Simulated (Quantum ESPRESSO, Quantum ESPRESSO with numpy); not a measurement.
# Strain and the band edges of MgS, part 2 of 2

Wanted: volume and shear deformation potentials of MgS, with elastic constants from the same runs. The cell was relaxed beforehand at this level; its volume lies 3.6 % under that of the starting entry.

Quantum ESPRESSO 7.5; DFT LDA, scalar-relativistic, plane waves, GBRV ultrasoft pseudopotentials.

So far. Step 2 (Ground state): At this level the gap is 3.35 eV on the k-mesh of the self-consistent run, which can miss the band edges. Step 3 (Effective masses): The refined gap is 3.349 eV, within a few meV of the value on the ground-state mesh.

## 13. Strained cell: along z, +1 %

bands.in

```
 &control
  verbosity = 'high'
    calculation='bands',
    prefix='x',
    outdir='./tmp',
    pseudo_dir='./pseudo',
 /
 &system
  nbnd = 23
    ibrav=0,
    nat=4,
    ntyp=2,
    ecutwfc=45.0,
    ecutrho=270.0,
    occupations='fixed',
 /
 &electrons
  diago_full_acc = .true.
  diago_thr_init = 1.0d-9
    conv_thr=1.0d-10,
    mixing_beta=0.7,
    electron_maxstep=100,
 /
 ATOMIC_SPECIES
 Mg     24.3050  Mg.upf
 S      32.0600  S.upf
CELL_PARAMETERS angstrom
     3.984064570    0.000000000    0.000000000
    -1.992032285    3.450301127    0.000000000
     0.000000000    0.000000000    6.419853769
ATOMIC_POSITIONS crystal
 Mg     0.666666667   0.333333333   0.497713269
 Mg     0.333333333   0.666666667   0.997713269
 S      0.333333333   0.666666667   0.377285730
 S      0.666666667   0.333333333   0.877285731
K_POINTS crystal
 2
   0.000000000  0.000000000  0.000000000 1
   0.000000000  0.000000000  0.000000000 1
```

Launch:

```
$ OMP_NUM_THREADS=1 mpirun -n 4 pw.x -nk 4 -in bands.in > bands.out
```

Elapsed: 2.2 s, on 4 MPI ranks of Arm Neoverse V1, shared host; peak memory 0.21 GiB; 8.6 s of CPU time.

From the highest filled level of the list; bands 1 to 16 are filled. Levels at the listed points:

| k1 | k2 | k3 | band 14 (eV) | band 15 (eV) | band 16 (eV) | band 17 (eV) | band 18 (eV) | band 19 (eV) |
| --- | --- | --- | --- | --- | --- | --- | --- | --- |
| 0 | 0 | 0 | -0.0831 | -0.0831 | 0 | 3.337 | 4.627 | 7.43 |
| 0 | 0 | 0 | -0.0831 | -0.0831 | 0 | 3.337 | 4.627 | 7.43 |

## 14. Ground state of the strained cell: along z, -1 %

The cell differs from the one that the last finished run ended in (c 6.420 → 6.293 Å).

relax.in

```
 &control
    calculation='relax',
    prefix='x',
    outdir='./tmp',
    pseudo_dir='./pseudo',
    tprnfor=.true.,
    tstress=.true.,
    forc_conv_thr=1.5d-04,
    etot_conv_thr=1.0d-06,
    nstep=40,
 /
 &system
    ibrav=0,
    nat=4,
    ntyp=2,
    ecutwfc=45.0,
    ecutrho=270.0,
    occupations='fixed',
    nbnd=18,
 /
 &electrons
    conv_thr=1.0d-10,
    mixing_beta=0.7,
    electron_maxstep=100,
 /
 &ions
 /
ATOMIC_SPECIES
 Mg     24.3050  Mg.upf
 S      32.0600  S.upf
CELL_PARAMETERS angstrom
     3.984064570    0.000000000    0.000000000
    -1.992032285    3.450301127    0.000000000
     0.000000000    0.000000000    6.292727951
ATOMIC_POSITIONS crystal
 Mg     0.666666667   0.333333333   0.496539184
 Mg     0.333333333   0.666666667   0.996539184
 S      0.333333333   0.666666667   0.378459815
 S      0.666666667   0.333333333   0.878459816
K_POINTS automatic
 6 6 4 0 0 0
```

Launch:

```
$ OMP_NUM_THREADS=1 mpirun -n 4 pw.x -nk 4 -in relax.in > relax.out
```

Wall time 44 s (4 MPI ranks); peak memory 0.21 GiB; 2.9 min of CPU time.

The relaxation ends 0.4 meV an atom lower, with a largest force of 1.9e-4 eV/Å.

## 15. Strained cell: along z, -1 %

Changes to bands.in since step 13:

```diff
@@ -29,8 +29,8 @@
     -1.992032285    3.450301127    0.000000000
-     0.000000000    0.000000000    6.419853769
+     0.000000000    0.000000000    6.292727951
 ATOMIC_POSITIONS crystal
- Mg     0.666666667   0.333333333   0.497713269
- Mg     0.333333333   0.666666667   0.997713269
- S      0.333333333   0.666666667   0.377285730
- S      0.666666667   0.333333333   0.877285731
+ Mg     0.666666667   0.333333333   0.495280688
+ Mg     0.333333333   0.666666667   0.995280688
+ S      0.333333333   0.666666667   0.379718311
+ S      0.666666667   0.333333333   0.879718312
 K_POINTS crystal
```

Launch:

```
$ OMP_NUM_THREADS=1 mpirun -n 4 pw.x -nk 4 -in bands.in > bands.out
```

Run time: 2.2 s. Hardware: 4 MPI ranks; peak memory 0.21 GiB.

From the highest filled level of the list; bands 1 to 16 are filled. Levels at the listed points:

| k1 | k2 | k3 | band 14 (eV) | band 15 (eV) | band 16 (eV) | band 17 (eV) | band 18 (eV) | band 19 (eV) |
| --- | --- | --- | --- | --- | --- | --- | --- | --- |
| 0 | 0 | 0 | -0.2078 | -0.2078 | 0 | 3.357 | 4.498 | 7.286 |
| 0 | 0 | 0 | -0.2078 | -0.2078 | 0 | 3.357 | 4.498 | 7.286 |

## 16. Deformation potentials

Levels of different cells share no zero. Differences between bands need none; single edges are taken against the potential at the nuclei and a deep semicore band.

This step: DFT LDA, scalar-relativistic, plane waves, GBRV ultrasoft pseudopotentials (Quantum ESPRESSO with numpy post-processing).

Numbers from this step:

```yaml
modulus_for_uniform_scaling_voigt: 61.8 GPa
conduction_volume_potential: -2.397 eV, from the deepest semicore band
valence_volume_potential: 2.6 eV, from the deepest semicore band
longitudinal_constants: 89.7, 89.7, 81.8 GPa, along x, y and z of the run's Cartesian frame, ions relaxed
effective_acoustic_potentials: 2.6, 3.74 eV, electrons and holes, as the scattering model takes them: the volume part, with a shear part where a uniaxial potential or b and d were obtained; below cubic symmetry the r.m.s. over the strain directions that were run, each counted once
bulk_modulus: 61.5 GPa
volume_deformation_potential_of_the_gap: -4.997 eV, dE_gap/dlnV
pressure_coefficient_of_the_gap: 74.7 meV/GPa
```

Central differences at +-0.01; hydro per unit volume strain; mean over a degenerate set; potential at the nuclei: smooth potential under a Gaussian of 0.2 Å, mean over atoms; neither reference gives absolute potentials. Deformation, by row:

| strain | band | point | kx (Å⁻¹) | ky (Å⁻¹) | kz (Å⁻¹) | dE/d(strain), from the electrostatic potential at the nuclei (eV) | the same from the deepest semicore band (eV) | lowest branch less the mean (eV) | highest branch less the mean (eV) |
| --- | --- | --- | --- | --- | --- | --- | --- | --- | --- |
| hydro | conduction | Γ | 0 | 0 | 0 | -3.331 | -2.397 | - | - |
| hydro | valence | Γ | 0 | 0 | 0 | 1.667 | 2.6 | - | - |
| xx | conduction | Γ | 0 | 0 | 0 | -3.109 | -2.082 | - | - |
| xx | valence | Γ | 0 | 0 | 0 | 3.859 | 4.885 | - | - |
| zz | conduction | Γ | 0 | 0 | 0 | -3.769 | -3.022 | - | - |
| zz | valence | Γ | 0 | 0 | 0 | -2.775 | -2.028 | - | - |

One per cent more volume, by uniform scaling, moves the gap of 3.35 eV by -50 meV.

## 17. What came out

- modulus for uniform scaling (Voigt): 61.8 GPa
- conduction volume potential: -2.397 eV, from the deepest semicore band
- valence volume potential: 2.6 eV, from the deepest semicore band
- longitudinal constants: 89.7, 89.7, 81.8 GPa, along x, y and z of the run's Cartesian frame, ions relaxed
- effective acoustic potentials: 2.6, 3.74 eV, electrons and holes, as the scattering model takes them: the volume part, with a shear part where a uniaxial potential or b and d were obtained; below cubic symmetry the r.m.s. over the strain directions that were run, each counted once
- bulk modulus: 61.5 GPa
- volume deformation potential of the gap: -4.997 eV, dE_gap/dlnV
- pressure coefficient of the gap: 74.7 meV/GPa

What this shows: The gap changes by -5.00 eV per unit of uniform volume strain, and by 75 meV per GPa of hydrostatic pressure. Uniform shrinking of the cell opens the gap. Pressure strains the axes unevenly, so the pressure coefficient follows from the strain along each axis and is not the volume potential over the bulk modulus. Differences between bands need no reference. Shifts of a single edge depend on the reference, and neither one used here is absolute. Below cubic symmetry pressure strains the axes unequally, so the pressure coefficient is built from the potentials along the axes and differs from −a/B.

[Launcher and loader lines and one remark on files are left out of these logs.]

[Logs are printed without paths, hosts, clocks, repeated set-up lines and the standing remarks that a program may print on its own settings, such as how far it seeks lower states.]

[Hosts, paths, dates, database ids (printed as entryN), source tags and the programs' standing remarks are cut or masked in the printed files.]
